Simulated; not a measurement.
# TlSe (Pm-3m): from the cell to its phonons, part 2 of 2

How does TlSe (Pm-3m) vibrate, and is this structure a minimum?

DFT PBEsol, scalar-relativistic, plane waves, PAW; PAW set soft_1.

So far. Step 3 (Tight relaxation): The forces vanish by symmetry and the pressure is 0.002 GPa, within the tolerances set. The cell now holds 24.35 Å³/atom. Step 4 (Modes at Γ): Before it was imposed, the acoustic sum rule was missed by 1.9e-5 eV/Å². Small misses are needed for a sound result but don't prove that mesh and cutoff are converged. The lowest optical mode is real, 48.0 cm⁻¹. The relaxed cell has a = 3.652 Å (conventional setting).

## (5) The dispersion

Stability and thermal properties need the whole zone. Linear response on a 4×4×4 q mesh gives force constants as far as a supercell of that size would.

The input, input.yaml:

```yaml
crystal:
  lattice:
    - [3.6518677249, 0.0, 0.0]
    - [0.0, 3.6518677249, 0.0]
    - [0.0, 0.0, 3.6518677249]
  atoms:
    - { symbol: Tl, position: [0.5, 0.5, 0.5] }
    - { symbol: Se, position: [0.0, 0.0, 0.0] }
kpoints:
  mp_grid: { grid: [12, 12, 12] }
hamiltonian:
  xc: pbesol
  pseudopotentials: { kind: paw, paw: { folder: soft_1 }, xc_functional: pbe }
scf:
  occupations: { method: methfessel_paxton, width: 0.2 }
output:
  eigenvalues: true
phonons:
  method: dfpt
  qmesh: [4, 4, 4]
  temperatures: { t_max: 1000, t_step: 50 }
  qpath:
    path:
      - [[0.0, 0.0, 0.0], [0.0, 0.5, 0.0], [0.5, 0.5, 0.0], [0.0, 0.0, 0.0], [0.5, 0.5, 0.5], [0.0, 0.5, 0.0]]
      - [[0.5, 0.5, 0.5], [0.5, 0.5, 0.0]]
    npoints: 10
```

The run is started by

```console
$ dft run input.yaml --threads 4 --pin off --max-ram 10240MiB --backend cpu --events-out ev --progress --plain --runs-dir out
```

Numbers of over 12 decimals in the logs are rounded to 6 here.

What it wrote:

```text
[...]
Crystal: 2 atoms, lattice volume = 48.702 Å³
Basis set: ecut = 420 eV, 949 PW (Γ), exchange–correlation on 50×50×50 points (8 copies of the dense FFT grid, shifted against one another)
Bands: 19, of which v1, the nominal top of the filled ones, is band 15 counted from 1 (14 counted from 0)
Symmetry: 48 space group operations
k-points: 84 of 1728
[...]
SCF iter   1: F=—  HF=-16722.746998 eV  |F-HF|=—  |Δ(HF+E_count)|=         —  Δρ=4.46e-2  dr2=1.88e0  ethr=3.10e-3  ⟨swp⟩=5.6  Hψ=7325  notcnv=0
[...]
SCF iter  11: F=-16722.069852 eV  HF=-16722.069852 eV  |F-HF|=0.00e0  |Δ(HF+E_count)|=  3.64e-12  S|Δr|=    0.00e0  Δρ=2.87e-8  dr2=4.36e-13  ethr=1.00e-12  ⟨swp⟩=5.1  Hψ=6188  notcnv=0
SCF 1 converged in 11 iterations: F = -16722.069852 eV  dr2 = 4.36e-13
[...]
phonons: the bands overlap, so this run is a metal and interpolates without the dipole-dipole term. If the crystal is really an insulator or semiconductor, its LO-TO splitting is missing
NSCF: frozen V_eff on 84 k-points
WARN: eigensolver did not converge in 2 slots of this pass, the one above among them; of largest residual over every band (k=81): 1 band(s) unlocked (lowest unlocked band 18, counted from 0; max residual 2.28e-5 eV among the unlocked bands, 2.28e-5 eV over every band); of lowest unlocked band (k=80): band 18
[...]
DFPT response loops at q = (0, 0, 0) (fractional): preconditioner auto → Kerker (q_TF=auto, 2.502 Å⁻¹) (partly filled bands, converged f_vac=0.000); β = 1.00, the filter's whole step (`scf.mixing.beta` (0.50) is not read by the response loops under this deck's `scf.mixing.preconditioner`; to damp them name `kerker` or `kerker_dos`, under which they read `scf.mixing.beta`, and type it under 1.00, their step now; both keys bind the ground state too); Broyden in place of MSR1
[...]
SCF converged after 11 iterations
[...]
Free energy (F): -16722.069852 eV
[...]
Internal energy: -16722.067171 eV  (E = F + TS)
E sigma→0 (E₀):  -16722.069182 eV
Entropy (-TS):   -0.002681 eV (-1.341 meV/atom)
Fermi energy:    9.787211 eV
[...]
--- Band table (eV; the first three rows and the last of 84) ---
  k-point 0: bands = [... 11 lower, 5.3015, 8.5938, 8.5938, 8.5938, 15.9018, 15.9018, 18.6285, 18.6285]
  k-point 1: bands = [... 11 lower, 5.0817, 8.6604, 8.6604, 8.6870, 15.9366, 16.0520, 18.3014, 18.3709]
  k-point 2: bands = [... 11 lower, 4.5291, 8.8507, 8.8507, 8.9387, 15.8401, 16.0382, 17.7053, 17.7053]
  k-point 83: bands = [... 11 lower, 7.0179, 7.7337, 7.7337, 7.7337, 10.5592, 10.5592, 10.5592, 25.5504]
--- Phonons (Γ-DFPT): 2 representative perturbations + reference (Σ response iterations 6) ---
  ASR residual: 1.847e-5 → 0.000e0 eV/Å²; symmetrization residual: 1.330e-5 eV/Å²
  ASR residual per site (eV/Å²): 6.21e-6 1.85e-5
  Γ frequencies (cm⁻¹): 0.00 0.00 0.00 48.01 48.01 48.01
--- Phonons (arbitrary-q DFPT): 10 irreducible q on the 4×4×4 mesh ---
  q = [0.0000, 0.0000, 0.0000] (star 1, of the zone-centre solve; hermiticity 5.51e-5, symmetrization 3.76e-11): -0.00 -0.00 0.00 48.01 48.01 48.01
  q = [0.0000, 0.0000, 0.2500] (star 6, 4 solved perturbations in 1848 linear systems a pass and spin channel, the states on 588 of 1728 k-point pairs; hermiticity 1.26e-5, symmetrization 7.02e-12): -26.41 -26.41 27.41 27.41 54.16 76.42
[...]
q = [0.0000, 0.2500, -0.5000] (star 12, 6 solved perturbations on 588 of 1728 k-point pairs; hermiticity 6.18e-6, symmetrization 1.36e-13): -69.17 26.35 40.51 60.48 82.86 94.36
[...]
sum rule: each row above includes the acoustic sum rule's correction from the zone centre's row sums; it moved no ω² by more than (0.25 cm⁻¹)²
  mesh force constants: q→R imaginary residual 2.57e-18; ASR residual 1.847e-5 → 0.000e0 eV/Å²; symmetrization residual 1.554e-15 eV/Å²
  interpolated dispersion: 62 rows × 6 modes
  density of states and harmonic sums: on the 20×20×20 q-mesh, interpolated from the force constants of a 4×4×4 supercell (no non-analytic term)
  largest difference from the sums on the solved wave vectors: F 2.29e-2 eV, S 2.40e-5 and C_V 3.97e-6 eV/K
  zero-point energy: 0.019274 eV/cell   skipped modes (ω ≤ 0): 214, of them read as no rigid motion or as one in doubt: 211 (7.369e-1 modes/cell left out, lowest -94.77 cm⁻¹)   left out of the sums: 1.23e-1 of the cell's modes: C_V's classical limit lies that fraction below 3 k_B per atom; for a crystal, a wire or a layer, F and S can be off by more, and a phonons.interpolated_qmesh denser along its periods is the remedy for the sampling
```

Run time: 7.8 min. Hardware: 4 threads of Arm Neoverse V1, shared host; peak memory 2.2 GiB; 31 min of CPU time.

Numbers from this step:

* sum-rule residual before enforcement: 1.85e-5 eV/Å²
* lowest frequency on the path: -94.77 cm⁻¹
* highest frequency on the path or at a solved wavevector: 114.2 cm⁻¹
* lowest mode on the q mesh (acoustic modes at Γ apart): -94.77 cm⁻¹

Frequencies (cm⁻¹) solved at each irreducible wavevector; negative means imaginary. Frequencies by wavevector, by row:

```tsv
q in reciprocal lattice units	star	mode 1	mode 2	mode 3	mode 4	mode 5	mode 6
0 0 0	1	0	0	0	48	48	48
0 0 0.25	6	-26.4	-26.4	27.4	27.4	54.2	76.4
0 0 -0.5	3	-7.8	-7.8	30.6	30.6	75.5	81.5
0 0.25 0.25	12	-63.7	25.5	38	55.6	67.3	88
0 0.25 -0.5	12	-69.2	26.4	40.5	60.5	82.9	94.4
0 -0.5 -0.5	3	-94.8	18.8	51.8	51.8	114.2	114.2
0.25 0.25 0.25	8	44	44	44.7	61.2	80.2	80.2
0.25 0.25 -0.5	12	39.9	50.8	55.4	67.1	73.2	96.2
0.25 -0.5 -0.5	6	48.9	56.2	56.2	62.6	101.8	101.8
-0.5 -0.5 -0.5	1	62.7	62.7	62.7	87	87	87
```

Interpolated from a 4×4×4 q mesh. The phonon branches at the labelled points (cm⁻¹):

```tsv
point	branch 1	branch 2	branch 3	branch 4	branch 5	branch 6
Γ	0	0	0	48	48	48
halfway	-26	-26	27	27	54	76
X	-8	-8	31	31	76	82
halfway	-69	26	40	60	83	94
M	-95	19	52	52	114	114
halfway	-64	26	38	56	67	88
Γ	0	0	0	48	48	48
halfway	44	44	45	61	80	80
R	63	63	63	87	87	87
halfway	40	51	55	67	73	96
X	-8	-8	31	31	76	82
jump to R	63	63	63	87	87	87
halfway	49	56	56	63	102	102
M	-95	19	52	52	114	114
```

The phonon branches as a text plot (rows in cm⁻¹):

```
    110 |             ****                                    ***
    101 |           **   **                        *        **
     92 |          **     ***            *****  *** ***    *
     84 |    ******          *          *  ** *** **   *****
     75 |   *  *****       ** *                    **  ***  *
     66 |  *  *              * *       * **   ***   ***   *  *
     58 | * **     ****  ****** *    ****  ***  ******     ****
     49 |*        *  ******   ********* ***       ****       * **
     40 | **       **      *** * * **  **           ***
     31 |  *********          * *    ***             *****    **
     23 | *         *************   *                 **        *
     14 |*       *               * * **
      5 |                        * *                    *
     -3 |*                       **
    -12 | **   **               *                      ***
    -21 |        *
    -29 |   ***
    -38 |                      *
    -47 |         *                                           *
    -56 |          *          *
    -64 |                    *
    -73 |                  **                                  *
    -82 |           **    *
    -90 |             ****                                      *
         Γ      X      M          Γ            R        X|R     M
```

The phonon density of states has structure finer than the step of the table below, so its rows give means over 5 cm⁻¹, whole bins alone (the curve runs from -95 to 115 cm⁻¹). Peaks (cm⁻¹: height): 29.0: 0.114, 59.0: 0.140, 97.0: 0.0649.

Tetrahedra on a 20×20×20 mesh, mean over bins of 2 cm-1. Interpolated from a 4×4×4 q mesh. Table of phonon density of states by wavenumber; means over each step:

```tsv
wavenumber (cm⁻¹)	phonon density of states (1/cm⁻¹/cell)
-90	0.00214
-85	0.00357
-80	0.00482
-75	0.00604
-70	0.00701
-65	0.00777
-60	0.00855
-55	0.00913
-50	0.00967
-45	0.00988
-40	0.0101
-35	0.0111
-30	0.0129
-25	0.0112
-20	0.00942
-15	0.00757
-10	0.00641
-5	0.00601
0	0.00579
5	0.00579
10	0.00621
15	0.00625
20	0.0140
25	0.0527
30	0.0925
35	0.0670
40	0.0745
45	0.0722
50	0.0706
55	0.0980
60	0.0957
65	0.0341
70	0.0397
75	0.0361
80	0.0342
85	0.0516
90	0.0582
95	0.0623
100	0.0427
105	0.0232
110	0.0115
```

The partial phonon density of states has structure finer than the step of the table below, so its rows give means over 10 cm⁻¹, whole bins alone (the curve runs from -104 to 127 cm⁻¹). Peaks (cm⁻¹: height): Se -51.6: 0.0155, -40.0: 0.0162, 38.3: 0.0296, 55.7: 0.0289, 70.2: 0.0245, 94.9: 0.0593; Tl 28.2: 0.0876, 57.2: 0.0974.

Phonopy on the run's constants, 15x15x15 mesh, Gaussian sigma 2.0 cm-1. Interpolated from a 4×4×4 q mesh. Partial phonon density of states against wavenumber; means over each step; values in 1/cm⁻¹/cell:

```tsv
wavenumber (cm⁻¹)	Se	Tl
-90	0.00207	0
-80	0.00546	9.9e-6
-70	0.00643	3.0e-5
-60	0.00865	4.3e-5
-50	0.0110	4.9e-5
-40	0.0117	8.0e-5
-30	0.0107	2.1e-4
-20	0.00958	5.8e-4
-10	0.00550	8.7e-4
0	0.00101	3.9e-4
10	0.00330	0.00180
20	0.00197	0.0117
30	0.0127	0.0729
40	0.0224	0.0540
50	0.0124	0.0580
60	0.0198	0.0650
70	0.0182	0.0205
80	0.0327	0.00545
90	0.0530	0.00391
100	0.0398	0.00343
110	0.0112	9.8e-4
120	2.6e-4	2.1e-5
```

Second derivatives of the energy by pair, one row for each kind of neighbour of each atom listed. Each entry sums the pair over the periodic images of the supercell that the q mesh stands for, and in a polar crystal it holds the long-range dipole part too. Force constants by pair, by row:

```tsv
atom	neighbour	distance (Å)	third of the trace (eV/Å²)	along the pair's line (eV/Å²)
Tl1	itself	0	1.858	–
Tl1	Se	3.163	-0.0409	-0.3078
Tl1	Tl	3.652	-0.1607	-0.6484
Tl1	Tl	5.165	-0.0101	-0.088
Tl1	Se	6.056	0.0017	0.0267
Tl1	Tl	6.325	-0.0432	-0.1417
Tl1	Tl	7.304	-0.0125	-0.0503
Se2	itself	0	1.198	–
Se2	Tl	3.163	-0.0409	-0.3078
Se2	Se	3.652	-0.2195	-0.8685
Se2	Se	5.165	0.0359	0.1913
Se2	Tl	6.056	0.0017	0.0267
Se2	Se	6.325	0.0145	0.0374
Se2	Se	7.304	-0.0472	-0.2816
```

Symmetry leaves 10 wavevectors to solve. The lowest mode among them, the acoustic zeros apart, lies at q = (0, -0.5, -0.5) and is imaginary, 94.8i cm⁻¹, so the energy falls along it.

## (6) Isotope substitution, element Se, natural mass 78.971 amu

An isotope changes the mass and not the force constants, so no new electronic calculation is needed; the shifts show which modes move this element.

The same force constants with the mass of Se changed from 78.971 to 81.917 u (phonopy, no LO-TO term). Both lists are sorted by frequency; levels can cross, so a row need not hold one and the same mode. Modes under 3 cm⁻¹ are left out. Isotope shifts, by row:

```tsv
q	rank	natural mass (cm⁻¹)	changed mass (cm⁻¹)
0 0 0	4	48.01	47.39
0 0 0	5	48.01	47.39
0 0 0	6	48.01	47.39
0 0 0.25	1	-26.41	-25.95
0 0 0.25	2	-26.41	-25.95
0 0 0.25	3	27.41	27.39
0 0 0.25	4	27.41	27.39
0 0 0.25	5	54.16	54.09
0 0 0.25	6	76.42	75.13
0 0 -0.5	1	-7.85	-7.71
0 0 -0.5	2	-7.85	-7.71
0 0 -0.5	3	30.63	30.63
0 0 -0.5	4	30.63	30.63
0 0 -0.5	5	75.53	75.53
0 0 -0.5	6	81.51	80.03
0 0.25 0.25	1	-63.68	-62.53
0 0.25 0.25	2	25.52	25.52
0 0.25 0.25	3	38.02	37.95
0 0.25 0.25	4	55.57	55.23
0 0.25 0.25	5	67.34	66.52
0 0.25 0.25	6	87.99	86.54
```

A mode of this element alone would shift by -1.81 %. The highest zone-centre frequency without the field goes from 48.0 to 47.4 cm⁻¹ (-1.3 %). The product of the frequency ratios over all optical modes at Γ is 0.962; the product rule, (m/m′)^(3k/2) (M′/M)^(3/2) with k = 1 such atoms and M the mass of the cell, gives 0.961.

## (7) Isotope substitution, element Tl, natural mass 204.38 amu

The same for Tl, from 204.38 to 202.97 u.

A mode of this element alone would shift by +0.35 %. The highest zone-centre frequency without the field goes from 48.0 to 48.1 cm⁻¹ (+0.1 %). The product of the frequency ratios over all optical modes at Γ is 1.003; the product rule, (m/m′)^(3k/2) (M′/M)^(3/2) with k = 1 such atoms and M the mass of the cell, gives 1.003.

## (8) What came out

```
space group after relaxation (within 0.01 Å)            : Pm-3m
volume per atom                                         : 24.4 Å³
electronic character                                    : no gap on this mesh
highest optical mode at the zone centre (no LO-TO term) : 48.0 cm⁻¹
lowest optical zone-centre mode                         : 48.0 cm⁻¹
lowest mode on the q mesh (acoustic modes at Γ apart)   : -94.8 cm⁻¹
highest frequency on the path or at a solved wavevector : 114 cm⁻¹
imaginary modes on the 4×4×4 q mesh                     : yes
```

In words: Modes are clearly imaginary (beyond 10i cm⁻¹) at 4 of the 10 irreducible wavevectors, most at q = (0, -0.5, -0.5) (94.8i cm⁻¹), so this structure is not a minimum of the energy. The optical modes at Γ form one degenerate level at 48 cm⁻¹. The highest mode in this list at Γ, 48.0 cm⁻¹, is mostly motion of Se (72 % of the kinetic energy). With no gap, or one that is small against the smearing, the frequencies hang on the k mesh and the smearing, most of all near Kohn anomalies. The phonon runs are without spin polarisation, although the cell has an odd electron count. Spin-orbit coupling is left out, which can matter for the heavy elements here. The PAW files were made for PBE and serve the other functionals too. A phonon run warned that its eigensolver left some bands unconverged in a pass. These are harmonic frequencies at zero temperature: anharmonic shifts, linewidths and thermal expansion are left out.

[Logs are printed without paths, hosts, clocks, repeated set-up lines and the standing remarks that a program may print on its own settings, such as how far it seeks lower states.]

[Hosts, paths, dates, database ids (printed as entryN), source tags and the programs' standing remarks are cut or masked in the printed files.]
